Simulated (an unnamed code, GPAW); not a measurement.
## Cd2SO (model structure): what the settings do to the optical spectrum

Settings are changed, step by step, from a base run on Cd2SO (model structure). The cell was made here by substitution or stacking, whether or not such a phase is known. It was built so: 1 of the 2 S atoms of the cell replaced by O in the P6_3mc structure of CdS. The cell is first relaxed with the unnamed code.

Main program and level: GPAW 26.7.0; DFT, PBE, plane-wave PAW (GPAW data sets), scalar-relativistic, RPA, optical limit.

## 1. Set-up

Symmetry: P3m1, No. 156, trigonal system. Conventional cell: a = 3.858 Å, b = 3.858 Å, c = 6.262 Å, α = 90.00°, β = 90.00°, γ = 120.00°. Nearest to Cd lie 1 O at 2.35 Å and 3 S at 2.36 Å. Nearest to Cd lie 1 S at 2.35 Å and 3 O at 2.36 Å. Nearest to S lie 4 Cd at 2.35 to 2.36 Å. Nearest to O lie 4 Cd at 2.35 to 2.36 Å. 1 of the 2 S atoms of the cell replaced by O in the P6_3mc structure of CdS. Farther neighbours and most contacts between anions are not listed.

## 2. Relaxation

The structure was built or cut out here, so it is relaxed before any spectrum is computed.

This step: DFT, PBE, plane-wave PAW, default files, scalar-relativistic, relaxation (unnamed code).

File input.yaml:

```yaml
crystal:
  lattice:
    - [3.8575000028, 0.0, 0.0]
    - [-1.9287500014, 3.3406929975, 0.0]
    - [0.0, 0.0, 6.26216325]
  atoms:
    - { symbol: Cd, position: [0.6666666667, 0.3333333333, 0.5] }
    - { symbol: Cd, position: [0.3333333333, 0.6666666667, 0.0] }
    - { symbol: S, position: [0.3333333333, 0.6666666667, 0.375] }
    - { symbol: O, position: [0.6666666667, 0.3333333333, 0.875] }
kpoints:
  mp_grid: { grid: [7, 7, 4] }
scf:
  occupations: { method: fermi_dirac, width: 0.05 }
hamiltonian:
  xc: pbe
output:
  forces: true
  stress: true
relax:
  f_tol: 0.02
  max_steps: 50
  cell: {}
```

Command:

```bash
> dft run input.yaml --threads 1 --pin off --max-ram 4096MiB --backend cpu --events-out ev --progress --plain --runs-dir out
```

Numbers of over 12 decimals in the logs are rounded to 6 here.

What it wrote:

```text
Engine: dft, x86_64-unknown-linux-gnu
Pseudopotentials: kind: paw
Pseudopotential: Cd, paw, valence charge 20, recommended cutoff 420 eV (normal), Cd.paw
Pseudopotential: S, paw, valence charge 6, recommended cutoff 420 eV (normal), S.paw
Pseudopotential: O, paw, valence charge 6, recommended cutoff 420 eV (normal), O.paw
Functional definition: PBE
  parameter kappa = 0.804
[...]
cell:  # Å, volume = 84.6815 Å³
    - [3.905139, 0, 2.2762343811126742e-17]
    - [-1.952570, 3.381950, -1.1381171905563383e-17]
    - [3.6951785559283425e-17, 0, 6.411871]
  atoms:
    - { symbol: Cd, position: [0.666667, 0.333333, 0.534577] }
    - { symbol: Cd, position: [0.333333, 0.666667, -0.031137] }
    - { symbol: S, position: [0.333333, 0.666667, 0.367669] }
    - { symbol: O, position: [0.666667, 0.333333, 0.878891] }
[key lines of the parts left out:]
SCF converged after 6 iterations
Free energy (F): -17978.916080 eV
Fermi energy:    7.675672 eV
P = ⅓ Tr σ = 0.0045 GPa (0.045 kbar)
```

Run time: 32 s. Hardware: 1 thread of Intel Xeon Platinum 8488C (Sapphire Rapids), shared host; peak memory 0.42 GiB.

The steps of the relaxation:

```
step  energy less that of the first step (eV)  largest force component (eV/Å)  pressure (GPa)  volume (Å³)
   1                                   0.0000                          2.2421            5.98        80.70
   2                                  -0.4627                          0.3377            1.81        82.77
   3                                  -0.4972                          0.0300            0.15        84.48
   4                                  -0.5006                          0.0387            0.26        84.23
   5                                  -0.5007                          0.0044            0.03        84.55
   6                                  -0.5007                          0.0009            0.00        84.59
  7*                                  -0.5062                          0.0010            0.08        84.59
   8                                  -0.5062                          0.0018            0.00        84.68
  9*                                  -0.5063                          0.0018            0.00        84.68
```

Relaxation steps marked * repeat the geometry before them on a plane-wave basis chosen anew for their cell, so energy and pressure can jump there.

The run keeps the 6 symmetry operations that it works with, so distortions that break them were not tested.

```
conventional cell, symmetrised  before  after  change
                         a (Å)   3.858  3.905  +1.2 %
                         b (Å)   3.858  3.905  +1.2 %
                         c (Å)   6.262  6.412  +2.4 %
              volume (Å³/atom)   20.17  21.17  +4.9 %
```

The atoms that moved most (Å, as changes of fractional coordinates times the final cell):

```
atom     dx     dy      dz  length
 Cd1  0.000  0.000   0.222   0.222
 Cd2  0.000  0.000  -0.200   0.200
  S3  0.000  0.000  -0.047   0.047
  O4  0.000  0.000   0.025   0.025
```

The relaxed structure:

```cif
data_structure
_symmetry_space_group_name_H-M 'P 1'
_symmetry_Int_Tables_number 1
_cell_length_a 3.9051
_cell_length_b 3.9051
_cell_length_c 6.4119
_cell_angle_alpha 90.000
_cell_angle_beta 90.000
_cell_angle_gamma 120.000
_cell_volume 84.68
loop_
_atom_site_label
_atom_site_type_symbol
_atom_site_fract_x
_atom_site_fract_y
_atom_site_fract_z
_atom_site_occupancy
Cd1 Cd 0.66667 0.33333 0.53458 1
Cd2 Cd 0.33333 0.66667 0.96886 1
S3 S 0.33333 0.66667 0.36767 1
O4 O 0.66667 0.33333 0.87889 1
```

The relaxation ends with a largest force component of 0.0018 eV/Å and a pressure of 0.00 GPa.

## 3. Ground state

The self-consistent density comes first; it also tells whether there is a gap, which decides the occupations and the need for a Drude term.

This step: DFT, PBE, plane-wave PAW (GPAW data sets), scalar-relativistic, ground state (GPAW 26.7.0).

File gs.py:

```python
from ase import Atoms
from ase.dft.bandgap import bandgap
from gpaw import GPAW, PW, FermiDirac

atoms = Atoms(['Cd', 'Cd', 'S', 'O'],
              cell=[[3.905139414190, 0.000000000000, 0.000000000000],
                    [-1.952569707095, 3.381949938008, 0.000000000000],
                    [0.000000000000, 0.000000000000, 6.411871370500]],
              scaled_positions=[[0.666666666667, 0.333333333333, 0.534577449800],
                                [0.333333333333, 0.666666666667, 0.968862570600],
                                [0.333333333333, 0.666666666667, 0.367669270800],
                                [0.666666666667, 0.333333333333, 0.878890708800]],
              pbc=[True, True, True])
atoms.calc = GPAW(mode=PW(400), xc='PBE', kpts={'size': (7, 7, 4), 'gamma': True},
                  occupations=FermiDirac(0.05), maxiter=150, txt='gs.txt')
print('energy (eV)', atoms.get_potential_energy())
print('Fermi level (eV)', atoms.calc.get_fermi_level())
print('valence electrons', atoms.calc.get_number_of_electrons())
print('gap (eV)', bandgap(atoms.calc, output=None)[0])
print('direct gap (eV)', bandgap(atoms.calc, direct=True, output=None)[0])
atoms.calc.write('gs.gpw')
```

Command:

```bash
> OMP_NUM_THREADS=1 python gs.py
```

What it wrote:

```text
__  _  _
 | _ |_)|_||  |
 |__||  | ||/\| - 26.7.0

Versions:
  Python: 3.12.14
  ASE:    3.29.0
  Numpy:  2.5.5
  Scipy:  1.18.1
  Libxc:  7.0.0

Input parameters:
  mode=PW(ecut=400.0),
  kpts=MonkhorstPack(size=(7, 7, 4), gamma=True),
  maxiter=150,
  occupations=Occupations(name='fermi-dirac', width=0.05, fixmagmom=False),
  xc=XC(name='PBE')

Diagonalizing LCAO Hamiltonian
Converting LCAO to pw mode

        Cd
[...]
| band index |      eig [eV] | occ [0-2] |
|          0 |       -13.432 |     2.000 |
|        ... |               |           |
|         11 |        -3.107 |     2.000 |
|         12 |        -0.750 |     2.000 |
[...]
|         24 |        13.433 |     0.000 |
|         25 |        13.433 |     0.000 |

No gap
No difference between direct/indirect transitions

--- standard output ---
energy (eV) -12.123473
Fermi level (eV) 3.820702
valence electrons 36.0
gap (eV) 0.0
direct gap (eV) 0.0
[key lines of the parts left out:]
Converged in 10 steps
Free energy:     -12.124317
dipole moment: (-1.284673, 0.741686, 17.147032)  # |e|*Ang
```

Numbers from this step:

* energy: -12.12 eV
* Fermi energy: 3.821 eV
* electrons: 36

There are states at the Fermi level within the smearing, so the occupations stay smeared and the carriers get a Drude term.

## 4. Bands for the response

At the fixed density, many empty bands are solved on the mesh of the response, since the spectrum sums over them.

This step: DFT, PBE, plane-wave PAW (GPAW data sets), scalar-relativistic, bands at fixed density (GPAW 26.7.0).

File nscf.py:

```python
from ase.dft.bandgap import bandgap
from gpaw import GPAW, FermiDirac

calc = GPAW('gs.gpw').fixed_density(kpts={'size': (12, 12, 6), 'gamma': True}, nbands=65, convergence={'bands': 59},
                                    occupations=FermiDirac(0.05), txt='nscf.txt')
print('gap (eV)', bandgap(calc, output=None)[0])
print('direct gap (eV)', bandgap(calc, direct=True, output=None)[0])
print('top band over the Fermi level (eV)', min(calc.get_eigenvalues(kpt=k)[58] for k in range(len(calc.get_ibz_k_points()))) - calc.get_fermi_level())
calc.write('full.gpw', mode='all')
```

Command:

```bash
> OMP_NUM_THREADS=1 python nscf.py
```

What it wrote:

```text
Diagonalizing LCAO Hamiltonian
Converting LCAO to pw mode
convergence criteria:
- Maximum integral of absolute [eigenst]ate change: 4e-08 eV^2 / valence electron
maximum number of iterations: 150

SCF iterations
|iter     |      energy | eigst |  dens |
|iter:   1||             | +3.37 |       |
|iter:   2||             | +2.18 |       |
|iter:   3||             | +1.03 |       |
[...]
|iter:  12||             | -6.30 |       |
|iter:  13||             | -6.93 |       |
|iter:  14||             | -7.43c|       |
SCF steps: 14
  __  _  _
 | _ |_)|_||  |
 |__||  | ||/\| - 26.7.0

Versions:
  Python: 3.12.14
  ASE:    3.29.0
  Numpy:  2.5.5
  Scipy:  1.18.1
  Libxc:  7.0.0

Input parameters:
  mode=PW(ecut=400.0),
  convergence={'bands': 59},
  gpts=array([20, 20, 30]),
  kpts=MonkhorstPack(size=(12, 12, 6), gamma=True),
  maxiter=150,
  nbands=65,
  occupations=Occupations(name='fermi-dirac', width=0.05, fixmagmom=False),
  parallel={},
  xc=XC(name='PBE')

--- standard output ---
gap (eV) 0.0
direct gap (eV) 0.0
top band over the Fermi level (eV) 30.828761
```

## 5. Dielectric function, RPA

Local fields let the induced charge screen the field inside the cell, which as a rule lowers ε, most along directions where the density is uneven.

This step: DFT, PBE, plane-wave PAW (GPAW data sets), scalar-relativistic, RPA, optical limit (GPAW 26.7.0).

File df.py:

```python
from gpaw.response.df import DielectricFunction

df = DielectricFunction('full.gpw', frequencies={'type': 'nonlinear', 'domega0': 0.03, 'omega2': 8},
                        ecut=50,
                        eta=0.05,
                        nbands=59,
                        rate=0.03,
                        txt='df.txt')
for direction in ['x', 'z']:
    df.get_dielectric_function(xc='RPA', direction=direction, filename=f'df_{direction}.csv')
```

Command:

```bash
> OMP_NUM_THREADS=1 python df.py
```

What it wrote:

```text
Using integrator: PointIntegrator
NonLinearFrequencyDescriptor(from 0.000 to 50.622 eV, 467 points)
Nonperiodic BCs:  [False False False]
Using integrator: PointIntegrator
NonLinearFrequencyDescriptor(from 0.000 to 50.622 eV, 467 points)
Nonperiodic BCs:  [False False False]
Using integrator: PointIntegrator

Calculating chi0 body with:
    Ground state adapter containing:
    Number of spins: 1
    Number of kpoints: 864
    Number of irreducible kpoints: 100
    Number of completely occupied states: 16
    Number of partially occupied states: 19

[...]
Integral kind: spectral function wings

Calculating drude chi0 with:
    Number of frequency points:467
    Plasma frequency decay rate: 0.03 eV

    Ground state adapter containing:
    Number of spins: 1
    Number of kpoints: 864
    Number of irreducible kpoints: 100
    Number of completely occupied states: 16
    Number of partially occupied states: 19

Symmetries of q_c:
    Direct symmetries (Uq -> q): 6
    Indirect symmetries (TUq -> q): 6
In total 12 allowed symmetries.

100 groups of equivalent kpoints. 88.425926% reduction.

Integral kind: intraband
Plasma frequency:
[[0.48+0.j 0.  +0.j 0.  -0.j]
 [0.  +0.j 0.48+0.j 0.  +0.j]
 [0.  -0.j 0.  +0.j 0.3 -0.j]]
```

Numbers from this step:

```
centre of weight of the strongest loss peak in the window : 16.50 eV
```

The Im ε has structure finer than the step of the table below, so its rows give means over 1 eV, whole bins alone (the curve runs from 0.305 to 29.9 eV). Peaks (eV: height): E ∥ x 0.6: 4.25, 3.6: 4.24, 3.9: 4.42, 4.1: 4.20, 5.1: 4.56, 6.2: 4.76, 7.3: 5.60; E ∥ z 0.9: 11.3, 1.6: 5.93, 2.3: 5.93, 3.1: 5.36, 4.2: 5.38, 4.7: 5.28, 9.2: 5.50.

Sum at mesh points, not converged in k. The Im ε by photon energy; means over each step:

```csv
photon energy (eV),E ∥ x,E ∥ z
1,2.08,3.30
2,1.92,3.25
3,2.26,2.61
4,3.43,3.59
5,3.79,3.64
6,3.66,3.50
7,4.51,3.66
8,3.42,2.74
9,3.52,4.61
10,2.13,2.61
11,1.83,1.76
12,1.42,1.56
13,1.12,1.07
14,0.819,0.724
15,0.777,0.757
16,0.643,0.647
17,0.593,0.672
18,0.526,0.542
19,0.455,0.436
20,0.470,0.432
21,0.467,0.418
22,0.424,0.422
23,0.406,0.410
24,0.354,0.356
25,0.365,0.382
26,0.384,0.343
27,0.321,0.283
28,0.286,0.265
29,0.294,0.273
```

## 6. Carrier damping, 0.01 eV

The Drude term's damping is changed.

df.py: that of step 5 with these lines changed.

```diff
@@ -6,5 +6,5 @@
                         nbands=59,
-                        rate=0.03,
+                        rate=0.01,
                         txt='df.txt')
-for direction in ['x', 'z']:
+for direction in ['x']:
     df.get_dielectric_function(xc='RPA', direction=direction, filename=f'df_{direction}.csv')
```

Command:

```bash
> OMP_NUM_THREADS=1 python df.py
```

What it wrote:

```text
Using integrator: PointIntegrator
NonLinearFrequencyDescriptor(from 0.000 to 50.622 eV, 467 points)
Nonperiodic BCs:  [False False False]
Using integrator: PointIntegrator
NonLinearFrequencyDescriptor(from 0.000 to 50.622 eV, 467 points)
Nonperiodic BCs:  [False False False]
Using integrator: PointIntegrator

Calculating chi0 body with:
    Ground state adapter containing:
    Number of spins: 1
    Number of kpoints: 864
    Number of irreducible kpoints: 100
    Number of completely occupied states: 16
    Number of partially occupied states: 19

[...]
Integral kind: spectral function wings

Calculating drude chi0 with:
    Number of frequency points:467
    Plasma frequency decay rate: 0.01 eV

    Ground state adapter containing:
    Number of spins: 1
    Number of kpoints: 864
    Number of irreducible kpoints: 100
    Number of completely occupied states: 16
    Number of partially occupied states: 19

Symmetries of q_c:
    Direct symmetries (Uq -> q): 6
    Indirect symmetries (TUq -> q): 6
In total 12 allowed symmetries.

100 groups of equivalent kpoints. 88.425926% reduction.

Integral kind: intraband
Plasma frequency:
[[0.48+0.j 0.  +0.j 0.  -0.j]
 [0.  +0.j 0.48+0.j 0.  +0.j]
 [0.  -0.j 0.  +0.j 0.3 -0.j]]
```

The Im ε has structure finer than the step of the table below, so its rows give means over 1 eV, whole bins alone (the curve runs from 0.305 to 29.9 eV). Peaks (eV: height): base run 0.6: 4.25, 3.6: 4.24, 3.9: 4.42, 4.1: 4.20, 5.1: 4.56, 6.2: 4.76, 7.3: 5.60; carrier damping, 0.01 eV 0.6: 4.21, 3.6: 4.24, 3.9: 4.42, 4.1: 4.20, 5.1: 4.56, 6.2: 4.76, 7.3: 5.60.

The runs together. Table of Im ε by photon energy; means over each step:

```
photon energy (eV)  base run  carrier damping, 0.01 eV
                 1      2.08                      2.07
                 2      1.92                      1.92
                 3      2.26                      2.26
                 4      3.43                      3.43
                 5      3.79                      3.79
                 6      3.66                      3.66
                 7      4.51                      4.51
                 8      3.42                      3.42
                 9      3.52                      3.52
                10      2.13                      2.13
                11      1.83                      1.83
                12      1.42                      1.42
                13      1.12                      1.12
                14     0.819                     0.819
                15     0.777                     0.777
                16     0.643                     0.643
                17     0.593                     0.593
                18     0.526                     0.526
                19     0.455                     0.455
                20     0.470                     0.470
                21     0.467                     0.467
                22     0.424                     0.424
                23     0.406                     0.406
                24     0.354                     0.354
                25     0.365                     0.365
                26     0.384                     0.384
                27     0.321                     0.321
                28     0.286                     0.286
                29     0.294                     0.294
```

The centre of weight of the strongest loss peak stays at 16.5 eV.

## 7. Fewer bands

Transitions reach only as high as the empty bands summed, and the bands left out also lower the static response.

df.py: that of step 6 with these lines changed.

```diff
@@ -5,4 +5,4 @@
                         eta=0.05,
-                        nbands=59,
-                        rate=0.01,
+                        nbands=31,
+                        rate=0.03,
                         txt='df.txt')
```

Command:

```bash
> OMP_NUM_THREADS=1 python df.py
```

What it wrote:

```text
Using integrator: PointIntegrator
NonLinearFrequencyDescriptor(from 0.000 to 32.757 eV, 406 points)
Nonperiodic BCs:  [False False False]
Using integrator: PointIntegrator
NonLinearFrequencyDescriptor(from 0.000 to 32.757 eV, 406 points)
Nonperiodic BCs:  [False False False]
Using integrator: PointIntegrator

Calculating chi0 body with:
    Ground state adapter containing:
    Number of spins: 1
    Number of kpoints: 864
    Number of irreducible kpoints: 100
    Number of completely occupied states: 16
    Number of partially occupied states: 19

[...]
Integral kind: spectral function wings

Calculating drude chi0 with:
    Number of frequency points:406
    Plasma frequency decay rate: 0.03 eV

    Ground state adapter containing:
    Number of spins: 1
    Number of kpoints: 864
    Number of irreducible kpoints: 100
    Number of completely occupied states: 16
    Number of partially occupied states: 19

Symmetries of q_c:
    Direct symmetries (Uq -> q): 6
    Indirect symmetries (TUq -> q): 6
In total 12 allowed symmetries.

100 groups of equivalent kpoints. 88.425926% reduction.

Integral kind: intraband
Plasma frequency:
[[0.48+0.j 0.  +0.j 0.  -0.j]
 [0.  +0.j 0.48+0.j 0.  +0.j]
 [0.  -0.j 0.  +0.j 0.3 -0.j]]
```

The runs together. Table of Im ε by photon energy; read off at these points:

| photon energy (eV) | base run | fewer bands |
| --- | --- | --- |
| 1.0 | 1.54 | 1.54 |
| 2.0 | 1.30 | 1.30 |
| 3.0 | 3.11 | 3.09 |
| 4.0 | 2.86 | 2.86 |
| 4.8 | 4.36 | 4.34 |
| 5.0 | 3.88 | 3.85 |
| 5.1 | 4.40 | 4.37 |
| 6.0 | 4.36 | 4.21 |
| 6.2 | 4.60 | 4.47 |
| 7.0 | 4.82 | 4.63 |
| 7.3 | 5.49 | 5.34 |
| 8.0 | 3.01 | 2.93 |
| 9.0 | 3.56 | 3.56 |
| 10.0 | 1.87 | 1.96 |
| 11.0 | 1.69 | - |
| 12.0 | 1.44 | - |
| 13.0 | 1.12 | - |
| 14.0 | 0.732 | - |
| 15.0 | 0.805 | - |
| 16.0 | 0.649 | - |
| 17.0 | 0.603 | - |
| 18.0 | 0.559 | - |
| 19.0 | 0.457 | - |
| 20.0 | 0.491 | - |
| 21.0 | 0.467 | - |
| 22.0 | 0.409 | - |
| 23.0 | 0.405 | - |
| 24.0 | 0.340 | - |
| 25.0 | 0.368 | - |
| 26.0 | 0.394 | - |
| 27.0 | 0.316 | - |
| 28.0 | 0.287 | - |
| 29.0 | 0.293 | - |

(Continued in part 2 of 2.)

[Machine, clock and banner lines and Python warnings are left out of the logs.]

[Logs are printed without paths, hosts, clocks, repeated set-up lines and the standing remarks that a program may print on its own settings, such as how far it seeks lower states.]

[Hosts, paths, dates, database ids (printed as entryN), source tags and the programs' standing remarks are cut or masked in the printed files.]
